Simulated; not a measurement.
**Quasiparticle gap of ReS2 (layers cut from the bulk crystal)**

Wanted: the gap of ReS2 (layers cut from the bulk crystal) with a many-body correction, and the time that it takes.

Method: PBE, then G0W0 on it, plane waves, PAW.

## (1) Set-up

The cell holds 12 atoms: 8 S and 4 Re. Cell: a = 6.400 Å, b = 6.503 Å, c = 34.100 Å, α = 90.0°, β = 90.0°, γ = 61.1°. It derives from ReS2. Vacuum lies along c.

Structure file:

```cif
data_structure
_symmetry_space_group_name_H-M 'P 1'
_symmetry_Int_Tables_number 1
_cell_length_a 6.3995
_cell_length_b 6.5033
_cell_length_c 34.1000
_cell_angle_alpha 90.000
_cell_angle_beta 90.000
_cell_angle_gamma 61.103
_cell_volume 1242.47
loop_
_atom_site_label
_atom_site_type_symbol
_atom_site_fract_x
_atom_site_fract_y
_atom_site_fract_z
_atom_site_occupancy
S1 S 0.35932 0.76817 0.44906 1
S2 S 0.89506 0.72495 0.45433 1
S3 S 0.85992 0.26155 0.46042 1
S4 S 0.39555 0.23299 0.46527 1
Re5 Re 0.65094 0.64065 0.49861 1
Re6 Re 0.22407 0.61541 0.49965 1
Re7 Re 0.20106 0.04186 0.50038 1
Re8 Re 0.77420 0.01661 0.50141 1
S9 S 0.02957 0.42429 0.53475 1
S10 S 0.56517 0.39578 0.53959 1
S11 S 0.53011 0.93237 0.54567 1
S12 S 0.06584 0.88915 0.55094 1
```

The start is a generated structure, not a measured one. At the settings of the band run the largest force is still 0.10 eV/Å. Spin-orbit coupling is left out unless a step names it. The Coulomb interaction is cut off across the vacuum.

## (2) Relaxation

The structure is relaxed first.

This step: DFT, PBE-D3(BJ), plane waves, PAW; PAW set soft_1.

input.yaml

```yaml
crystal:
  lattice:
    - [6.3995039791, 0.0, 0.0]
    - [3.1426413637, 5.6935693714, 0.0]
    - [0.0, 0.0, 34.1]
  atoms:
    - { symbol: S, position: [0.35931633, 0.76816732, 0.4490593492] }
    - { symbol: S, position: [0.89505584, 0.72495398, 0.4543260801] }
    - { symbol: S, position: [0.85991966, 0.26154692, 0.4604174825] }
    - { symbol: S, position: [0.39554945, 0.23299372, 0.4652714898] }
    - { symbol: Re, position: [0.65093514, 0.64065403, 0.4986086631] }
    - { symbol: Re, position: [0.22406611, 0.61540875, 0.4996452427] }
    - { symbol: Re, position: [0.20106114, 0.04185753, 0.5003760198] }
    - { symbol: Re, position: [0.77419784, 0.01661103, 0.501411176] }
    - { symbol: S, position: [0.02956538, 0.42429317, 0.5347455025] }
    - { symbol: S, position: [0.56517072, 0.39578254, 0.5395912051] }
    - { symbol: S, position: [0.530105, 0.93237011, 0.54566964] }
    - { symbol: S, position: [0.06583718, 0.8891509, 0.5509406508] }
  periodic: [true, true, false]
kpoints:
  mp_grid: { grid: [3, 3, 1] }
hamiltonian:
  xc: pbe
  dispersion: d3bj
  pseudopotentials: { kind: paw, paw: { folder: soft_1 } }
scf:
  occupations: { method: fermi_dirac, width: 0.02 }
relax:
  f_tol: 0.01
  max_steps: 100
  cell: {}
output:
  write_density: true
  write_potential: true
  elf: true
  volumetric_format: npy
```

On the command line:

```sh
$ dft run input.yaml --threads 3 --pin off --max-ram 92160MiB --backend cuda --events-out ev --progress --plain --runs-dir out --devices 1 --max-vram 13GiB
```

Numbers of over 12 decimals in the logs are rounded to 6 here.

The program printed:

```text
GPUs: using 1 of 1 available (devices: 1).
Engine: dft, x86_64-unknown-linux-gnu
Pseudopotentials: kind: paw
Pseudopotential: S, paw, valence charge 6, recommended cutoff 420 eV (normal), soft_1/S.paw
Pseudopotential: Re, paw, valence charge 15, recommended cutoff 420 eV (normal), soft_1/Re.paw
Functional definition: PBE
  parameter kappa = 0.804
  parameter beta = 0.066725
  exchange = pbe_x(kappa = kappa, mu = beta*pi^2/3)
  correlation = pbe_c(beta = beta)
device memory: the entry about to start is reckoned to put 6.2 GiB on a device that reports 41.0 GiB free (of which the cap on the GPU budget leaves the run 13.0 GiB)
GPU FFT provider: cuFFT
GPU libraries: cuBLAS 13.8.2, cuFFT 12.4.0, cuSOLVER 12.3.4
Crystal: 12 atoms, lattice volume = 1242.468 Å³
Basis set: ecut = 420 eV, 24213 PW (Γ), exchange–correlation on 90×90×480 points (8 copies of the dense FFT grid, shifted against one another)
Bands: 66, of which v1, the nominal top of the filled ones, is band 54 counted from 1 (53 counted from 0)
Symmetry: 1 space group operations
Space group: P1 (ITA 1), of the structure as read, at distance tolerance 1.1e-4 Å
k-points: 5 of 9 (time reversal used)
Non-local potential: S, projectors of the file, l = 0: 2, l = 1: 2, l = 2: 1
Non-local potential: Re, projectors of the file, l = 0: 3, l = 1: 2, l = 2: 2, l = 3: 1
PAW form: soft (Blöchl's): semilocal exchange-correlation on the pseudo side does not see the compensation charge
PAW one-centre angular grid: S, 110 points (default); XC on 64 Gauss nodes
PAW one-centre angular grid: Re, 590 points (default); XC on 64 Gauss nodes
Initial density: superposition of atomic densities (neutral atoms: chi_scale 0, normalization atom)
Initial wavefunctions: pseudopotential atomic-orbital guess
GPU buffer pool allocated for 486000 grid points (all kernels)
GPU transforms: local potential and band sums: pruned to the plane-wave sphere, on 45×45×225
Functional: x = pbe(κ = 0.804, μ = 0.219515), c = pbe(β = 0.066725)
SCF iter   1: F=—  HF=-50705.425294 eV  |F-HF|=—  |Δ(HF+E_count)|=         —  Δρ=1.97e-2  dr2=4.72e0  ethr=3.10e-3  ⟨swp⟩=14.4  Hψ=2459  notcnv=0
preconditioner: auto → Resta (q_TF=auto, 1.816 Å⁻¹)  ε∞=2.2  [insulator: Δε(μ)=1.493 eV  Ē_g=8.281 eV  σ=0.020 eV  W_gap=1.00  n_scr=108 (ndim 8)  ℏωp=9.2 eV  f_vac=0.793  D(μ)=0.00/eV (n_scr^D=0)  ε∞_Penn≈2.2  vacuum switching on, ρ_ref=5.0e-3 e/Å³]
SCF iter   2: F=—  HF=-50704.262978 eV  |F-HF|=—  |Δ(HF+E_count)|=    1.16e0  Δρ=8.81e-3  dr2=1.21e0  ethr=3.10e-3  ⟨swp⟩=3.8  Hψ=782  notcnv=0  defer=19
SCF iter   3: F=—  HF=-50704.220230 eV  |F-HF|=—  |Δ(HF+E_count)|=   4.27e-2  Δρ=6.89e-3  dr2=1.03e0  ethr=1.12e-3  ⟨swp⟩=4.0  Hψ=692  notcnv=0  defer=19
SCF iter   4: F=—  HF=-50704.082749 eV  |F-HF|=—  |Δ(HF+E_count)|=   1.37e-1  Δρ=2.34e-3  dr2=9.16e-2  ethr=9.50e-4  ⟨swp⟩=3.6  Hψ=639  notcnv=0  defer=19
SCF iter   5: F=—  HF=-50704.091098 eV  |F-HF|=—  |Δ(HF+E_count)|=   8.35e-3  Δρ=2.19e-3  dr2=1.52e-1  ethr=8.48e-5  ⟨swp⟩=5.2  Hψ=896  notcnv=0  defer=19
SCF iter   6: F=—  HF=-50704.074692 eV  |F-HF|=—  |Δ(HF+E_count)|=   1.64e-2  Δρ=2.61e-4  dr2=7.64e-4  ethr=8.48e-5  ⟨swp⟩=3.0  Hψ=536  notcnv=0  defer=19
SCF iter   7: F=—  HF=-50704.074729 eV  |F-HF|=—  |Δ(HF+E_count)|=   3.75e-5  Δρ=1.10e-4  dr2=1.20e-4  ethr=7.07e-7  ⟨swp⟩=4.2  Hψ=900  notcnv=0  defer=19
SCF iter   8: F=—  HF=-50704.074931 eV  |F-HF|=—  |Δ(HF+E_count)|=   2.02e-4  Δρ=3.25e-5  dr2=1.61e-5  ethr=1.11e-7  ⟨swp⟩=3.2  Hψ=695  notcnv=0  defer=19
SCF iter   9: F=—  HF=-50704.075020 eV  |F-HF|=—  |Δ(HF+E_count)|=   8.92e-5  Δρ=9.69e-6  dr2=1.24e-6  ethr=1.49e-8  ⟨swp⟩=3.4  Hψ=711  notcnv=0  defer=19
SCF iter  10: F=—  HF=-50704.075021 eV  |F-HF|=—  |Δ(HF+E_count)|=   9.88e-7  Δρ=1.09e-5  dr2=3.98e-6  ethr=1.15e-9  ⟨swp⟩=3.4  Hψ=785  notcnv=0  defer=19
SCF iter  11: F=—  HF=-50704.075020 eV  |F-HF|=—  |Δ(HF+E_count)|=   3.57e-7  Δρ=4.14e-6  dr2=5.34e-7  ethr=1.15e-9  ⟨swp⟩=2.0  Hψ=460  notcnv=0  defer=19
SCF iter  12: F=-50704.075020 eV  HF=-50704.075020 eV  |F-HF|=2.32e-8  |Δ(HF+E_count)|=   4.25e-8  Δρ=1.05e-6  dr2=3.16e-8  ethr=9.26e-11  ⟨swp⟩=15.8  Hψ=4089  notcnv=0
SCF 1 converged in 12 iterations: F = -50704.075020 eV  dr2 = 3.16e-8
  greatest PAW one-centre occupation: 1.000 electrons in one spin orbital (limit 2), on the Re atom at site 6 (counted from 0), in its partial waves of l = 0
relax step   1: F+E_penalty+E_count = -50704.07502040 eV  Δ(F+E_penalty+E_count) = +0.000e0 eV  max|allowed force component| = 1.892e-1 eV/Å  Δτ_max = 0.0000 Å  P = -0.853 N/m  Ω = 1242.468 Å³  fix = [c, alpha, beta]  reactions: c +0.000 N/m; alpha +0.000, beta +0.000 N/m/rad  (12 SCF iters, dr2 threshold 1.00e-7 eV, accepted)
[...]
relax step   2: F+E_penalty+E_count = -50704.08598117 eV  Δ(F+E_penalty+E_count) = -1.096e-2 eV  max|allowed force component| = 1.599e-1 eV/Å  Δτ_max = 0.0310 Å  P = +0.510 N/m  Ω = 1216.900 Å³  energy of the carried Pulay correction = +1.266e-3 eV  fix = [c, alpha, beta]  reactions: c -0.000 N/m; alpha -0.000, beta +0.000 N/m/rad  (8 SCF iters, dr2 threshold 1.20e-6 eV, accepted)
[...]
relax step   3: F+E_penalty+E_count = -50704.09807624 eV  Δ(F+E_penalty+E_count) = -1.210e-2 eV  max|allowed force component| = 1.891e-2 eV/Å  Δτ_max = 0.0229 Å  P = +0.041 N/m  Ω = 1226.435 Å³  energy of the carried Pulay correction = +7.906e-4 eV  fix = [c, alpha, beta]  reactions: c +0.000 N/m; alpha -0.000, beta +0.000 N/m/rad  (7 SCF iters, dr2 threshold 1.20e-6 eV, accepted)
[...]
relax step   4: F+E_penalty+E_count = -50704.09818486 eV  Δ(F+E_penalty+E_count) = -1.086e-4 eV  max|allowed force component| = 7.689e-3 eV/Å  Δτ_max = 0.0016 Å  P = -0.011 N/m  Ω = 1226.864 Å³  energy of the carried Pulay correction = +7.693e-4 eV  fix = [c, alpha, beta]  reactions: c -0.000 N/m; alpha +0.000, beta -0.000 N/m/rad  (6 SCF iters, dr2 threshold 2.24e-8 eV, accepted)
[...]
relax step   5: F+E_penalty+E_count = -50704.09747552 eV  Δ(F+E_penalty+E_count) = +7.093e-4 eV  max|allowed force component| = 7.697e-3 eV/Å  Δτ_max = 0.0000 Å  P = -0.012 N/m  Ω = 1226.864 Å³  fix = [c, alpha, beta]  reactions: c -0.000 N/m; alpha +0.000, beta -0.000 N/m/rad  stress off target by 1.79e-2 N/m on what of the cell is left free  SCF on the basis re-selected at this cell (its energy is not comparable with the rows above)  (9 SCF iters)
basis re-selected at this cell: Δ(F+E_penalty+E_count) = +7.093e-4 eV, ΔP = -0.001 N/m vs the last step (what re-selecting the basis moved, of the pressure what is left beyond the Pulay correction that the steps carried, after the strain that the cell walked since its last selection, with what the two solves' SCF thresholds leave and, on support functions, any second-order correction that the steps lacked; it is no m [...]
SCF converged after 9 iterations
Free energy (F): -50704.097476 eV
Harris-Foulkes:  -50704.097476 eV  (|F-HF|=1.89e-10)
Internal energy: -50704.097476 eV  (E = F + TS)
E sigma→0 (E₀):  -50704.097476 eV
Fermi energy:    -5.059392 eV
--- Per-component energies (eV) ---
  E_band       = -2670.120599
  E_kinetic    = 2939.515620
  E_local      = -218404.413283  (includes V_loc(G=0)·N_el)
  E_nonlocal   = 597.203645
  E_hartree    = 107350.288933
  E_xc         = -2136.671410
  E_vxc        = -1821.200706  (∫ρ·V_xc dr)
  E_paw        = -39686.109992  (= ΣΔE_a)
  E_vpaw       = -681.803548  (= ΣTr[D̂ρ^β])
  E_aug_tail   = 0.000216  (compensation charges beyond the density's cutoff)
  E_ewald      = 98639.558619
  E_disp       = -3.469824  (pairwise vdW)
  E_smearing   = -0.000000  (= −TS)
  E_closure    = -0.000000  (closes the sum)
  Σ components = -50704.097476   (vs F -50704.097476, Δ=0.00e0)
--- Forces (eV/Å), atoms counted from 1 ---
  atom   1  S     -0.00306207     0.00749717     0.00280636
  atom   2  S      0.00185161     0.00160144    -0.00058632
  atom   3  S     -0.00070726     0.00301193     0.00055786
  atom   4  S     -0.00071051     0.00034428     0.00212443
  atom   5  Re    -0.00000026    -0.00714551    -0.00769750
  atom   6  Re     0.00506362     0.00157127     0.00063740
  atom   7  Re    -0.00491507    -0.00127209    -0.00056908
  atom   8  Re     0.00021247     0.00735955     0.00765673
  atom   9  S      0.00061370    -0.00044141    -0.00213126
  atom  10  S      0.00070992    -0.00306128    -0.00060021
  atom  11  S     -0.00201506    -0.00178355     0.00058956
  atom  12  S      0.00295933    -0.00768184    -0.00278804
  max |Σ_I F_I| component: 4.24e-7 eV/Å
--- 2D stress c σ (N/m, compression-positive) ---
       -0.009729      -0.005501      -0.000000
       -0.005501      -0.014261      -0.000000
       -0.000000      -0.000000      -0.000000
  P = ½ c Tr σ = -0.0120 N/m
--- Band table (eV; the first three rows and the last of 5) ---
  k-point 0: bands = [... 50 lower, -6.2316, -6.2063, -6.0564, -5.7953, -4.3255, -3.7287, -3.6281, -3.4996, ... 8 higher]
  k-point 1: bands = [... 50 lower, -6.5602, -6.3436, -5.9788, -5.8575, -4.0894, -3.7247, -3.6324, -3.5539, ... 8 higher]
  k-point 2: bands = [... 50 lower, -6.4503, -6.3951, -6.3247, -5.8931, -4.0515, -3.7193, -3.6158, -3.5357, ... 8 higher]
  k-point 4: bands = [... 50 lower, -6.5767, -6.4012, -6.2457, -6.1251, -4.0628, -3.9644, -3.6946, -3.4951, ... 8 higher]
--- Relaxed structure (4 steps of the walk, 4 accepted, 1 SCFs on fresh bases) ---
  F+E_penalty+E_count = -50704.09747552 eV   max|allowed force component| = 7.697e-3 eV/Å   (the final SCF, on the basis selected at the relaxed cell)
  cell:  # Å, volume = 1226.8641 Å³
    - [6.357665, -0.00337676, 0]
    - [3.119091, 5.657405, 0]
    - [0, 0, 34.1]
  atoms:
    - { symbol: S, position: [0.358268, 0.769264, 0.448611] }
    - { symbol: S, position: [0.895791, 0.724598, 0.453814] }
    - { symbol: S, position: [0.858622, 0.263153, 0.460132] }
    - { symbol: S, position: [0.395811, 0.232964, 0.465021] }
    - { symbol: Re, position: [0.651840, 0.640534, 0.498437] }
    - { symbol: Re, position: [0.224020, 0.614532, 0.499612] }
    - { symbol: Re, position: [0.201110, 0.042764, 0.500398] }
    - { symbol: Re, position: [0.773290, 0.016763, 0.501573] }
    - { symbol: S, position: [0.029319, 0.424335, 0.534989] }
    - { symbol: S, position: [0.566507, 0.394145, 0.539878] }
    - { symbol: S, position: [0.529339, 0.932703, 0.546196] }
    - { symbol: S, position: [0.066862, 0.888036, 0.551400] }
```

Elapsed: 19 s, on 1 × NVIDIA H100 80GB HBM3 (shared by 6 runs) with 3 threads of AMD EPYC 7R13 (Zen 3), shared host; peak memory 1.2 GiB.

Relaxation path:

```
step  energy less that of the first step (eV)  largest force component (eV/Å)  volume (Å³)
   1                                   0.0000                          0.1892      1242.47
   2                                  -0.0110                          0.1599      1216.90
   3                                  -0.0231                          0.0189      1226.44
   4                                  -0.0232                          0.0077      1226.86
  5*                                  -0.0225                          0.0077      1226.86
```

Relaxation steps marked * repeat the geometry before them on a plane-wave basis chosen anew for their cell, so energy and pressure can jump there.

```
cell as run  before  after  change
      a (Å)   6.400  6.358  -0.7 %
      b (Å)   6.503  6.460  -0.7 %
      γ (°)   61.10  61.16  +0.1 %
```

The atoms that moved most (Å, along periodic axes as changes of fractional coordinates times the final cell, across vacuum about the mean position):

```
atom      dx      dy      dz  length
 S11  -0.004   0.002   0.018   0.018
  S2   0.004  -0.002  -0.017   0.018
 S12   0.003  -0.006   0.016   0.017
  S1  -0.003   0.006  -0.015   0.017
 S10   0.003  -0.009   0.010   0.014
  S3  -0.003   0.009  -0.010   0.014
  S4   0.002   0.000  -0.009   0.009
  S9  -0.001   0.000   0.008   0.008
```

The program's warnings for this run: band table not solved further.

(Continued in part 2 of 3.)

[Paths, hosts, dates, memory and timing lines, banners, echoed tables and standing remarks are left out of the program output.]

[Logs are printed without paths, hosts, clocks, repeated set-up lines and the standing remarks that a program may print on its own settings, such as how far it seeks lower states.]

[Runs of the session that timed out or met a known fault of the program may be left out.]

[Cells called generated may have been cut or substituted from an entry of the Crystallography Open Database or the Materials Project.]

[Hosts, paths, dates, database ids (printed as entryN), source tags and the programs' standing remarks are cut or masked in the printed files.]
